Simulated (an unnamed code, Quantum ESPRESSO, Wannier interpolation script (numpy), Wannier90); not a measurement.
## GaCo: spin Hall conductivity from Wannier functions

How well does GaCo turn a charge current into a spin current?

Calculated with the unnamed code; PBE, plane waves, spinors with spin–orbit coupling; Wannier interpolation.

This is a report of a sequence of runs, with most program output left out.

## (1) Set-up

The structure is cubic, space group Pm-3m (No. 221). The conventional cell has a = 2.878 Å, b = 2.878 Å, c = 2.878 Å, α = 90.00°, β = 90.00°, γ = 90.00°. Ga has 8 Co at 2.49 Å nearest. Nearest to Co lie 8 Ga at 2.49 Å. Farther neighbours are not listed.

As a file:

```cif
data_structure
_symmetry_space_group_name_H-M 'P 1'
_symmetry_Int_Tables_number 1
_cell_length_a 2.8780
_cell_length_b 2.8780
_cell_length_c 2.8780
_cell_angle_alpha 90.000
_cell_angle_beta 90.000
_cell_angle_gamma 90.000
_cell_volume 23.84
loop_
_atom_site_label
_atom_site_type_symbol
_atom_site_fract_x
_atom_site_fract_y
_atom_site_fract_z
_atom_site_occupancy
Ga1 Ga 0.50000 0.50000 0.50000 1
Co2 Co 0.00000 0.00000 0.00000 1
```

The cell is taken from the Crystallography Open Database. 

## (2) Self-consistent run

Anomalous and spin Hall currents need spin–orbit coupling here, so the states are spinors from the start. The run fixes the density and the energy scale for the windows of the Wannier step. With the coupling on, the direction of the moments lowers the symmetry and decides which components may be finite. A path through the zone is solved too, as a test for the model.

Starting order: parallel moments, majority spin along (0.00, 0.00, 1.00).

File input.yaml:

```yaml
crystal:
  lattice:
    - [2.878, 0.0, 0.0]
    - [0.0, 2.878, 0.0]
    - [0.0, 0.0, 2.878]
  atoms:
    - { symbol: Ga, position: [0.5, 0.5, 0.5] }
    - { symbol: Co, position: [0.0, 0.0, 0.0], spin: 2.0, spin_axis: [0.0, 0.0, 1.0] }
kpoints:
  mp_grid: { grid: [7, 7, 7] }
  band_path:
    path:
      - [0.0, 0.0, 0.0]
      - [0.0, 0.5, 0.0]
      - [0.5, 0.5, 0.0]
      - [0.0, 0.0, 0.0]
      - [0.5, 0.5, 0.5]
      - [0.0, 0.5, 0.0]
    npoints: 15
scf:
  occupations: { method: fermi_dirac, width: 0.05 }
  n_extra_bands: 16
  max_iter: 120
hamiltonian:
  xc: pbe
  pseudopotentials: { kind: nc_fr }
magnetization:
  noncollinear: true
  spin_orbit: true
basis:
  ecutwfc: 1040.0
output:
  write_bands: true
  eigenvalues: true
checkpoint:
  write: ck
```

On the command line:

```console
dft run input.yaml --threads 2 --pin off --max-ram 6144MiB --backend cpu --events-out ev --progress --plain --runs-dir out
```

Wall time 60 s (2 threads of Arm Neoverse V2, shared host); peak memory 0.51 GiB.

Numbers from this step:

- Fermi energy: 18.07 eV
- magnetization: 0.1307 μB

Spin moment about the atom, smooth weight 0.5 Å wide by atom:

| atom | x (μB) | y (μB) | z (μB) | size |
| --- | --- | --- | --- | --- |
| Ga1 | 0.000 | 0.000 | -0.003 | 0.003 |
| Co2 | 0.000 | 0.000 | 0.135 | 0.135 |

The largest moment falls to 0.13 μB, under the 0.15 μB that was set as the limit, so the next steps treat the state as non-magnetic and average over time reversal.

The cutoff lies under the one recommended for these potentials, to save time; total energies need not be converged at it.

## (3) The Wannier set

Hall sums need up to millions of k-points, far too many to solve directly. Wannier functions carry the Hamiltonian from a coarse mesh to any point. States in the frozen window are kept exactly on the mesh, and the wide outer window gives the s and p orbitals states to project on.

Trial orbitals: Ga 4s, Ga 4p, Co 4s, Co 4p and Co 3d (26 spinor functions). The windows are counted from the Fermi energy of the run before: outer to 47.7 eV above it, frozen to 3.0 eV.

input.yaml, the sections that differ from step 2:

```yaml
kpoints:
  mp_grid: { grid: [7, 7, 7] }
checkpoint:
  read: ck
  post_process_only: true
output:
  wannier:
    kmesh: [5, 5, 5]
    projections:
      - { species: Ga, l: s, shell: 4 }
      - { species: Ga, l: p, shell: 4 }
      - { species: Co, l: s, shell: 4 }
      - { species: Co, l: p, shell: 4 }
      - { species: Co, l: d, shell: 3 }
    seedname: w
    disentanglement: { window: [5.8, 65.75], frozen_window: [5.8, 21.07] }
# crystal, scf, hamiltonian, magnetization, basis: as in step 2
```

The job ended after 73 s (2 threads; peak memory 1.1 GiB).

The run warns that some states missed the solver's threshold; the test on the path below shows whether that reached the model.

The run wrote the overlaps, projections and energies for the next step.

## (4) Interpolation on dense meshes

The spin Berry curvature peaks sharply where spin–orbit coupling splits states near the Fermi energy, so the sum is repeated on finer meshes, and a temperature smooths the occupation step.

A script picks the subspace from the projections, lowers the spread by a short descent, and takes spin and orbital operators from the orthonormalised projections. Pairs of states closer than 0.02 eV are damped in the spin and orbital sums (the key broadening serves the optics alone). Meshes are rounded to multiples of the Wannier mesh, and the results are averaged over the point group, which imposes its zeros and equalities. The tops of the windows are set anew from the energies on the Wannier mesh. Vectors are given as (σ_yz, σ_zx, σ_xy). The axis is that of the majority spin, which the programs print as a positive magnetization (up less down electrons); the magnetic moment of electrons points against their spin, so papers that count along it give the other sign.

File berry.in:

```
seed = w
model = projections
fermi_energy = 18.07175
temperature = 200
threads = 2
electrons = 12
meshes = 35 35 35  75 75 75  110 110 110
reduce_mesh = true
outer_window = 5.8 63.08
frozen_window = 5.8 21.07
subspace_iterations = 15
spread_steps = 150
start = atomic
broadening = 0.05
bands_file = bands.tsv
path = 0 0 0  0 0.5 0  0.5 0.5 0  0 0 0  0.5 0.5 0.5  0 0.5 0
check_window = 1.5
```

On the command line:

```console
python berry.py berry.in
```

Run time: 73 s. Hardware: 2 threads; peak memory 0.45 GiB; 2.3 min of CPU time.

Counting electrons on the dense mesh moves the Fermi energy by -40 meV from the typed one; the mesh and smearing of the self-consistent run and the miss of the model all enter. All sums of the script use the moved value.

The model follows the run's bands within 1.5 eV of the Fermi energy to 22 meV r.m.s. and 153 meV at worst, inside the 50 and 400 meV that were set as limits.

Wannier model against the run's bands. The electronic bands at the labelled points (eV, zero at the Fermi level of the self-consistent run; # counts the bands kept):

| point | #9 | #10 | #11 | #12 | #13 | #14 | #15 | #16 |
| --- | --- | --- | --- | --- | --- | --- | --- | --- |
| Γ | -0.77 | -0.72 | -0.65 | -0.63 | 5.42 | 5.42 | 5.75 | 5.75 |
| 0.47 of the way | -1.20 | -1.20 | -0.77 | -0.67 | 1.17 | 1.28 | 7.89 | 7.89 |
| X | -1.70 | -1.69 | -0.76 | -0.67 | -0.04 | 0.19 | 12.44 | 12.44 |
| 0.47 of the way | -1.55 | -1.48 | -1.00 | -0.91 | -0.08 | 0.15 | 6.13 | 6.16 |
| M | -1.29 | -1.23 | -1.21 | -1.15 | -0.40 | -0.15 | 2.18 | 2.25 |
| 0.47 of the way | -1.34 | -1.26 | -1.05 | -0.96 | 1.09 | 1.22 | 3.14 | 3.20 |
| Γ | -0.77 | -0.72 | -0.65 | -0.63 | 5.42 | 5.42 | 5.75 | 5.75 |
| 0.47 of the way | -1.48 | -1.47 | -1.35 | -1.32 | 3.61 | 3.64 | 3.69 | 3.71 |
| R | -0.07 | -0.07 | 0.47 | 0.48 | 4.51 | 4.53 | 4.61 | 4.67 |
| 0.47 of the way | -1.26 | -1.17 | -0.38 | -0.31 | 0.13 | 0.32 | 4.67 | 4.67 |
| X | -1.70 | -1.69 | -0.76 | -0.67 | -0.04 | 0.19 | 12.44 | 12.44 |

The same for DFT:

| point | #9 | #10 | #11 | #12 | #13 | #14 | #15 | #16 |
| --- | --- | --- | --- | --- | --- | --- | --- | --- |
| Γ | -0.77 | -0.72 | -0.65 | -0.63 | 4.96 | 4.97 | 5.27 | 5.27 |
| X | -1.70 | -1.69 | -0.76 | -0.67 | -0.02 | 0.21 | 10.49 | 10.49 |
| M | -1.29 | -1.23 | -1.21 | -1.15 | -0.38 | -0.13 | 2.23 | 2.30 |
| Γ | -0.77 | -0.72 | -0.65 | -0.63 | 4.96 | 4.97 | 5.27 | 5.27 |
| R | -0.10 | -0.10 | 0.62 | 0.63 | 3.72 | 3.72 | 3.85 | 3.85 |
| X | -1.70 | -1.69 | -0.76 | -0.67 | -0.02 | 0.21 | 10.49 | 10.49 |

On the meshes from coarse to fine the spin Hall component z:xy at 200 K reads 120, 133 and 126 (hbar/e) S/cm. The last step changes it by about 6 %.

T = 200 K, mesh [110, 110, 110]. Spin Hall conductivity, z:xy = x:yz = y:zx against shift of the Fermi energy, zero at the neutral filling:

shift of the Fermi energy (eV), spin Hall conductivity, z:xy = x:yz = y:zx ((hbar/e) S/cm) and a bar from the least value:
```
    -1.50      -1107 
    -1.35       -537 ###########
    -1.20       -192 ##################
    -1.05       -216 #################
    -0.95        370 #############################
    -0.80        431 ##############################
    -0.65        242 ##########################
    -0.50        163 #########################
    -0.35        156 #########################
    -0.20        141 ########################
    -0.05        135 ########################
     0.00        126 ########################
     0.05        112 ########################
     0.20         96 #######################
     0.35         78 #######################
     0.50         64 #######################
     0.65         38 ######################
     0.80         17 ######################
     0.95         14 ######################
     1.05         15 ######################
     1.20         20 ######################
     1.35         26 ######################
     1.50         65 #######################
```

Lorentzian half width 0.05 eV; sound only where both levels lie in the frozen window. Table of interband conductivity, Re xx = Re yy = Re zz by photon energy:

| photon energy (eV) | interband conductivity, Re xx = Re yy = Re zz (S/cm) |
| --- | --- |
| 0.000 | 440 |
| 0.200 | 845 |
| 0.400 | 2005 |
| 0.600 | 2908 |
| 0.800 | 3338 |
| 1.000 | 3972 |
| 1.200 | 4631 |
| 1.400 | 4291 |
| 1.600 | 3935 |
| 1.800 | 3920 |
| 2.000 | 4821 |
| 2.200 | 4080 |
| 2.400 | 3466 |
| 2.600 | 3178 |
| 2.800 | 2895 |
| 3.000 | 2733 |
| 3.200 | 2612 |
| 3.400 | 2437 |
| 3.600 | 2312 |
| 3.800 | 2323 |
| 4.000 | 2563 |
| 4.200 | 3293 |
| 4.400 | 6308 |
| 4.600 | 10292 |
| 4.800 | 11164 |
| 5.000 | 8922 |
| 5.200 | 6652 |
| 5.400 | 6919 |
| 5.600 | 11245 |
| 5.800 | 14384 |
| 6.000 | 13123 |

## (5) Another try

This run tests a mistake that is easy to make.

File berry.in:

```
seed = w
model = projections
fermi_energy = 19.07175
temperature = 200
threads = 2
meshes = 35 35 35  75 75 75
reduce_mesh = true
outer_window = 5.8 63.08
frozen_window = 5.8 21.07
subspace_iterations = 15
spread_steps = 150
start = atomic
broadening = 0.05
# the Fermi level is taken as typed
bands_file = bands.tsv
path = 0 0 0  0 0.5 0  0.5 0.5 0  0 0 0  0.5 0.5 0.5  0 0.5 0
check_window = 1.5
```

On the command line:

```console
python berry.py berry.in
```

Wall time 42 s (2 threads); peak memory 0.45 GiB.

The run finished. A setting was moved off its sound value on purpose, so it serves as a test and not as the result.

The fault put into the input: a Fermi level taken from another zero of energy (fermi_energy = 19.072).

The two runs compared:

| quantity | this run | first run | difference |
| --- | --- | --- | --- |
| miss along the path near the Fermi energy, r.m.s. (eV) | 0.051897 | 0.022112 | 0.0298 |
| miss along the path near the Fermi energy, largest (eV) | 0.33703 | 0.15349 | 0.184 |
| spin Hall conductivity ((hbar/e) S/cm) | 22 | 126 | -104 |

The two runs differ clearly in the spin Hall conductivity: 22 (hbar/e) S/cm against 126 (hbar/e) S/cm.

Plane-wave energies have no fixed zero, so a Fermi energy from another run or program fills the wrong states. It has to come from the same run, or from counting electrons in the model.

## (6) A variant

input.yaml: that of step 3 with these lines changed.

```diff
@@ -27,3 +27,3 @@
   wannier:
-    kmesh: [5, 5, 5]
+    kmesh: [2, 2, 2]
     projections:
@@ -35,2 +35,10 @@
     seedname: w
-    disentanglement: { window: [5.8, 65.75], frozen_window: [5.8, 21.07] }
+    disentanglement:
+      window: [5.8, 65.75]
+      frozen_window: [5.8, 21.07]
+      conv_tol: 1.0e-07
+      mix: 1.0
+    minimise: true
+    conv_tol: 1.0e-05
+    max_iter: 1500
+    write_tb: true
```

On the command line:

```console
dft run input.yaml --threads 2 --pin off --max-ram 6144MiB --backend cpu --events-out ev --progress --plain --runs-dir out
```

Elapsed: 34 s, on 2 threads; peak memory 0.43 GiB.

The run finished. A setting was moved off its sound value on purpose, so it serves as a test and not as the result.

The fault put into the input: a mesh of two points an axis.

Two points an axis resolve hoppings to the nearest cells alone, so the interpolation fails between the points. The mesh has to be finer.

## (7) A check by hand

The volume an atom is 11.92 Å³, and its cube root, d = 2.28 Å, serves as a length scale. One conductance quantum over that length gives (e²/h)/d = 3.874×10⁻⁵ S / 2.28×10⁻⁸ cm = 1699 S/cm. The computed 126 (ħ/e) × S/cm is 0.07 of that. For a sample with a resistivity of 50 μΩ cm (σ = 2×10⁴ S/cm, a value assumed for the example) the spin Hall angle, θ = (2e/ħ) σ_s/σ, would be 2 × 126/20000 = 1.3 %; authors who leave out the factor 2 quote half of that.

## (8) Results

* state: non-magnetic
* spin Hall conductivity z:xy (spin:current,field) at 200 K: 126 (hbar/e) S/cm
* Wannier functions: 26, miss along the path 22 meV r.m.s. near the Fermi energy

The spin Hall conductivity z:xy is 126 (hbar/e) S/cm. Within ±1.0 eV this spin Hall component is largest in size, about 486, with the Fermi energy shifted by -0.90 eV; away from zero shift the mesh wasn't checked. Only the intrinsic part is computed; wherever there are carriers, scattering adds side-jump and skew parts of either sign. The typed moments were lost or fell under 0.15 μB, so the values are those of a state taken as non-magnetic.

[Logs and program files are shortened in this print: banners, set-up blocks, solver, clock and traceback lines can be left out without a mark of their own.]

[Logs are printed without paths, hosts, clocks, repeated set-up lines and the standing remarks that a program may print on its own settings, such as how far it seeks lower states.]

[Hosts, paths, dates, database ids (printed as entryN), source tags and the programs' standing remarks are cut or masked in the printed files.]

[Where a cell is said to come from a database of computed structures, the database is the Materials Project.]

[Lattice constants of own cells that a recipe calls measured were typed without a cited source.]

[This study's Quantum ESPRESSO runs used version 7.5.]
